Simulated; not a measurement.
# ZnBr2 (model structure): second-harmonic generation and kin

Aim: the second-order susceptibility of ZnBr2 (model structure), which has no centre of inversion. The cell was made here by substitution or stacking, whether or not such a phase is known.

Calculated with an electronic-structure code; DFT, PBE, plane-wave PAW, default files, scalar-relativistic, independent-particle optical response without local fields.

## Step 1: The structure

The cell holds 3 atoms: 2 Br and 1 Zn. Cell: a = 4.068 Å, b = 4.068 Å, c = 29.665 Å, α = 90.0°, β = 90.0°, γ = 90.0°. All Cl replaced by Br in a single layer of ZnCl2. Vacuum lies along c. The height across the vacuum is the one that the program set for its solve, not the one typed.

## Step 2: Relaxation

The structure was built or cut out here, so it is relaxed before any spectrum is computed.

This step: DFT, PBE, plane-wave PAW, default files, scalar-relativistic, relaxation.

Contents of input.yaml:

```yaml
crystal:
  lattice:
    - [4.06773006, 0.0, 0.0]
    - [0.0, 4.06773006, 0.0]
    - [0.0, 0.0, 18.6675]
  atoms:
    - { symbol: Br, position: [0.5, 0.0, 0.57854864] }
    - { symbol: Br, position: [0.0, 0.5, 0.42145136] }
    - { symbol: Zn, position: [0.0, 0.0, 0.5] }
  periodic: [true, true, false]
kpoints:
  mp_grid: { grid: [6, 6, 1] }
scf:
  occupations: { method: fermi_dirac, width: 0.05 }
hamiltonian:
  xc: pbe
  pseudopotentials: { kind: paw }
output:
  forces: true
  stress: true
relax:
  f_tol: 0.02
  max_steps: 50
  cell: {}
```

Command:

```
$ dft run input.yaml --threads 4 --pin off --max-ram 8192MiB --backend cpu --events-out ev --progress --plain --runs-dir out
```

Numbers of over 12 decimals in the logs are rounded to 6 here.

The program printed:

```text
[...]
--- Relaxed structure (5 steps of the walk, 5 accepted, 1 SCFs on fresh bases) ---
  F+E_penalty+E_count = -8888.09422023 eV   max|allowed force component| = 2.937e-4 eV/Å   (the final SCF, on the basis selected at the relaxed cell)
  cell:  # Å, volume = 454.0044 Å³
    - [3.912066, 0.0, 0]
    - [0.0, 3.912066, 0.0]
    - [0, 0.0, 29.665227]
  atoms:
    - { symbol: Br, position: [0.5, 0.0, 0.364574] }
    - { symbol: Br, position: [0, 0.5, 0.264698] }
    - { symbol: Zn, position: [0, 0.0, 0.314636] }
[key lines of the parts left out:]
SCF converged after 7 iterations
Free energy (F): -8888.094220 eV
Fermi energy:    -5.236292 eV
P = ½ c Tr σ = -0.0005 N/m
```

The job ended after 4.9 s (4 threads of AMD EPYC 9R45, shared host; peak memory 0.69 GiB; 17 s of CPU time).

With the open boundary the program solves in a cell lengthened to 29.7 Å along the normal; volumes below are of that cell.

The steps of the relaxation:

| step | energy less that of the first step (eV) | largest force component (eV/Å) | volume (Å³) |
| --- | --- | --- | --- |
| 1 | 0.0000 | 0.2797 | 490.85 |
| 2 | -0.0312 | 0.0126 | 480.83 |
| 3 | -0.0440 | 0.0810 | 468.06 |
| 4 | -0.0509 | 0.0274 | 453.66 |
| 5 | -0.0511 | 0.0003 | 454.00 |
| 6* | -0.0495 | 0.0003 | 454.00 |

Relaxation steps marked * repeat the geometry before them on a plane-wave basis chosen anew for their cell, so energy and pressure can jump there.

Forces are held to the 8 operations that the run works with; a distortion that breaks them can't arise in this run.

| cell as run | before | after | change |
| --- | --- | --- | --- |
| a (Å) | 4.068 | 3.912 | -3.8 % |
| b (Å) | 4.068 | 3.912 | -3.8 % |

The atoms that moved most (Å, along periodic axes as changes of fractional coordinates times the final cell, across vacuum about the mean position):

| atom | dx | dy | dz | length |
| --- | --- | --- | --- | --- |
| Br1 | 0.000 | 0.000 | 0.015 | 0.015 |
| Br2 | 0.000 | 0.000 | -0.015 | 0.015 |

The relaxed structure:

```xyz
3
Lattice="3.9121 0.0000 0.0000 0.0000 3.9121 0.0000 0.0000 0.0000 29.6652" Properties=species:S:1:pos:R:3
Br    1.9560    0.0000   10.8152
Br    0.0000    1.9560    7.8523
Zn    0.0000    0.0000    9.3338
```

The relaxation ends with a largest force component of 2.9e-4 eV/Å.

## Step 3: Ground state and bands

The self-consistent density comes first; it also tells whether there is a gap, which decides the occupations and the need for a Drude term.

This step: DFT, PBE, plane-wave PAW, default files, scalar-relativistic, ground state.

Contents of input.yaml:

```yaml
crystal:
  lattice:
    - [3.9120663248, 0.0, 0.0]
    - [0.0, 3.9120663248, 0.0]
    - [0.0, 0.0, 17.96]
  atoms:
    - { symbol: Br, position: [0.5, 0.0, 0.5824850988] }
    - { symbol: Br, position: [0.0, 0.5, 0.4175149012] }
    - { symbol: Zn, position: [0.0, 0.0, 0.5] }
kpoints:
  mp_grid: { grid: [6, 6, 1] }
  band_path:
    path: [[0.5, 0.5, 0.0], [0.0, 0.0, 0.0], [0.0, 0.5, 0.0], [0.5, 0.5, 0.0]]
    npoints: 20
scf:
  occupations: { method: fermi_dirac, width: 0.05 }
  n_extra_bands: 7
hamiltonian:
  xc: pbe
  pseudopotentials: { kind: paw }
output:
  forces: true
  stress: true
  populations: true
  write_bands: true
  write_density: true
  write_potential: true
  elf: true
  volumetric_format: npy
```

The program printed:

```text
[...]
Crystal: 3 atoms, lattice volume = 274.865 Å³
Basis set: ecut = 420 eV, 5437 PW (Γ), exchange–correlation on 54×54×250 points (8 copies of the dense FFT grid, shifted against one another)
Bands: 20, of which v1, the nominal top of the filled ones, is band 13 counted from 1 (12 counted from 0)
[...]
k-points: 10 of 36
[...]
SCF 1 converged in 6 iterations: F = -8888.094215 eV  dr2 = 8.22e-8
[...]
SCF converged after 6 iterations
Free energy (F): -8888.094215 eV
[...]
Fermi energy:    -2.336043 eV
[...]
```

The job ended after 1.5 s (4 threads; peak memory 0.59 GiB).

Read-outs, printed or worked out from the files:

| Quantity | Value |
| --- | --- |
| free energy | -8888.0942 eV |
| Fermi energy | -2.336 eV |
| gap by band count | 3.385 eV |
| electrons | 26 |
| symmetry operations | 8 |
| gap on the k-mesh | 3.385 eV |
| gap on the path | 3.385 eV |
| least direct gap on the path | 3.436 eV |

There is a gap, 3.39 eV on the path.

## Step 4: Spectrum

With the density converged, the vertical transitions are summed over the zone.

This step: DFT, PBE, plane-wave PAW, default files, scalar-relativistic, independent-particle optical response without local fields.

input.yaml, the sections that differ from step 3:

```yaml
kpoints:
  mp_grid: { grid: [6, 6, 1] }
scf:
  occupations: { method: fixed }
output:
  optics:
    e_range: [0, 15]
    de: 0.05
    sigma: 0.15
    nscf_kmesh: { grid: [14, 14, 1] }
    bands: { spectra_wanted_up_to: 15 }
# crystal, hamiltonian: as in step 3
```

The program printed:

```text
[...]
Crystal: 3 atoms, lattice volume = 274.865 Å³
Basis set: ecut = 420 eV, 5437 PW (Γ)
Bands: 17, of which v1, the nominal top of the filled ones, is band 13 counted from 1 (12 counted from 0)
Symmetry: 8 space group operations
[...]
k-points: 10 of 36
[...]
SCF iter   1: F=—  HF=-8888.093774 eV  |F-HF|=—  |Δ(HF+E_count)|=         —  Δρ=4.23e-4  dr2=8.77e-4  ethr=1.77e-3  ⟨swp⟩=6.2  Hψ=963  notcnv=0  defer=18
[...]
SCF iter   9: F=-8888.094474 eV  HF=-8888.094474 eV  |F-HF|=3.64e-12  |Δ(HF+E_count)|=  3.09e-11  Δρ=1.81e-8  dr2=1.32e-12  ethr=1.00e-12  ⟨swp⟩=9.2  Hψ=946  notcnv=0
the search or the solves at the SCF's close seem to have found levels that the self-consistency loop had missed (the run counts 1). By its estimate they hold under 1e-12 electrons; where the run keeps them, the occupations were computed again with them
SCF 1 converged in 9 iterations: F = -8888.094474 eV  dr2 = 1.32e-12
[...]
NSCF: frozen V_eff on 36 k-points
[...]
output.optics: what the bands over the 61 summed would add to eps1, eps2 and the energy-loss function is held between a lower and an upper bound (8 Lanczos steps). eps1, eps2 and their loss function (loss_summed_bands) are given on every row as the summed bands alone make them. Along an axis, on a row where the two bounds hold the loss function to about 1 % of the greater of itself and 0.5 % of |1/eps|, its cell (loss_completed) is given, with the completed eps1 and eps2 that it is formed of (a cell that is left empty reads nan in the table and null in the record). The two bounds hold it so along every axis on all 301 rows up to 15.000 eV. [rest of the remark cut]
SCF converged after 9 iterations
Free energy (F): -8888.094474 eV
[...]
Internal energy: -8888.094474 eV  (E = F + TS)
E sigma→0 (E₀):  -8888.094474 eV
Fermi energy:    -4.081430 eV
[...]
--- Band table (eV; the first three rows and the last of 10) ---
  k-point 0: bands = [... 9 lower, -5.3023, -4.7966, -4.1320, -4.1320, -0.6961, 1.0436, 2.5295, 2.6201]
  k-point 1: bands = [... 9 lower, -5.2158, -4.8400, -4.4791, -4.1158, -0.2504, 1.7345, 2.6316, 2.8182]
  k-point 2: bands = [... 9 lower, -5.1943, -5.0306, -4.7611, -4.0896, 0.0763, 2.5623, 3.1705, 3.4805]
  k-point 9: bands = [... 9 lower, -5.5550, -5.5540, -5.5540, -5.1076, 0.9433, 1.9088, 1.9088, 4.5457]
```

It took 11 s on 4 threads; peak memory 1.1 GiB; 43 s of CPU time.

In the SCF lines HF is the Harris–Foulkes energy and dr2 the Hartree energy of the density residual, in eV; the loop may stop once dr2 is under the threshold and the program's other checks hold. Hψ counts applications of the Hamiltonian.

Numbers from this step:

- static polarisability along x: 1.404 Å
- onset (0.5 % absorbance, or the direct gap if higher): 3.436 eV
- strongest absorbance peak: 9.581 eV
- peak absorbance: 17.27 %
- least direct gap on the mesh: 3.436 eV
- bands summed: 61
- spectra valid up to: 20.65 eV
- program's estimate of the k-sum error in Im epsilon: 0.05 %
- electrons in the f-sum: 15.68

The absorbance of the free sheet, E ∥ x or y has structure finer than the step of the table below, so its rows give means over 0.5 eV, whole bins alone (the curve runs from 0 to 15 eV). Peaks (eV: height): 5.15: 10.4, 7.45: 11.3, 8.50: 12.6, 9.60: 17.2, 12.25: 8.19.

Table of absorbance of the free sheet, E ∥ x or y by photon energy; means over each step:

| photon energy (eV) | absorbance of the free sheet, E ∥ x or y (%) |
| --- | --- |
| 2.5 | 0 |
| 3.0 | 0.00467 |
| 3.5 | 0.831 |
| 4.0 | 1.52 |
| 4.5 | 1.46 |
| 5.0 | 6.97 |
| 5.5 | 5.68 |
| 6.0 | 3.97 |
| 6.5 | 6.46 |
| 7.0 | 7.97 |
| 7.5 | 10.5 |
| 8.0 | 8.42 |
| 8.5 | 11.3 |
| 9.0 | 9.57 |
| 9.5 | 15.0 |
| 10.0 | 12.3 |
| 10.5 | 9.75 |
| 11.0 | 6.32 |
| 11.5 | 6.02 |
| 12.0 | 7.66 |
| 12.5 | 6.29 |
| 13.0 | 4.84 |
| 13.5 | 4.70 |
| 14.0 | 3.71 |
| 14.5 | 3.90 |

## Step 5: Second-order susceptibility

The static χ(2) follows from first-order wave functions by the 2n+1 theorem, local fields included.

This step: DFT, PBE, plane-wave PAW, default files, scalar-relativistic, static second-order response by perturbation theory.

input.yaml, the sections that differ from step 4:

```yaml
crystal:
  lattice:
    - [3.9120663248, 0.0, 0.0]
    - [0.0, 3.9120663248, 0.0]
    - [0.0, 0.0, 17.96]
  atoms:
    - { symbol: Br, position: [0.5, 0.0, 0.5824850988] }
    - { symbol: Br, position: [0.0, 0.5, 0.4175149012] }
    - { symbol: Zn, position: [0.0, 0.0, 0.5] }
  periodic: [true, true, false]
dielectric:
  raman: true
# kpoints, scf, hamiltonian: as in step 4
# output: removed
```

The program printed:

```text
[...]
Crystal: 3 atoms, lattice volume = 454.930 Å³
Basis set: ecut = 420 eV, 8987 PW (Γ), exchange–correlation on 54×54×400 points (8 copies of the dense FFT grid, shifted against one another)
Bands: 17, of which v1, the nominal top of the filled ones, is band 13 counted from 1 (12 counted from 0)
[...]
k-points: 20 of 36 (irreducible under 1 space group operation, time reversal used)
[...]
SCF 1 converged in 8 iterations: F = -8888.094213 eV  dr2 = 3.65e-11
[...]
DFPT response loops at Γ: preconditioner auto → none (the input reference at scf.mixing.eps_inf says where Resta's filter doesn't serve); β = 0.50; Broyden in place of MSR1
[...]
Bands: 14, of which v1, the nominal top of the filled ones, is band 13 counted from 1 (12 counted from 0)
k-points: 36 of 288 (irreducible under 4 space group operations, time reversal used)
[...]
SCF 1 converged in 6 iterations: F = -8888.092906 eV  dr2 = 8.42e-11
[...]
SCF converged after 8 iterations
Free energy (F): -8888.094213 eV
[...]
Fermi energy:    -6.981471 eV
[...]
ε∞ (high-frequency dielectric tensor):
[...]
α∞ (the layer's polarisability for a field applied outside it; Å, Gaussian; ε∞ is over the cell's 29.726 Å):
[...]
solved inside a basis spanned on kpoints, on 12×12×2 k-points: ε∞ is read to err by 2.4e-3, Z* by 1.3e-2 e (field_mesh: kpoints solves on kpoints); Z* is corrected for what the basis lacks
[...]
```

Run time: 77 s. Hardware: 4 threads; peak memory 1.9 GiB; 4.7 min of CPU time.

Read-outs, printed or worked out from the files:

| Item | Value |
| --- | --- |
| largest chi(2) component at low energy | 1.329 nm pm/V |

Static second-order susceptibility; symmetry ties some of these components together, cell value times cell height. Chi2, by row:

| component | χ(2) (nm·pm/V) |
| --- | --- |
| xxz | 1.33 |
| yyz | -1.33 |

## Step 6: Summary of results

* gap on the path: 3.39 eV
* least direct gap on the path: 3.44 eV
* static polarisability along x: 1.40 Å
* onset (0.5 % absorbance, or the direct gap if higher): 3.44 eV
* strongest absorbance peak: 9.58 eV
* peak absorbance: 17.3 %
* largest chi(2) component at low energy (second-order susceptibility): 1.33 nm pm/V

**Reading.** The largest component at low energy is 1.33 nm pm/V. In the base spectrum excitons and phonon-assisted transitions are missing, and so are local fields; PBE gaps are as a rule too small, which pulls the onset down and the polarisability up. In the base run ε includes the program's bounded estimate of what the bands above those summed add. In the base run the cell is 18.0 Å high, and the in-plane polarisability is (ε − 1) times that height over 4π; a run in another cell uses its own height.

[Logs are printed without paths, hosts, clocks, repeated set-up lines and the standing remarks that a program may print on its own settings, such as how far it seeks lower states.]

[Hosts, paths, dates, database ids (printed as entryN), source tags and the programs' standing remarks are cut or masked in the printed files.]
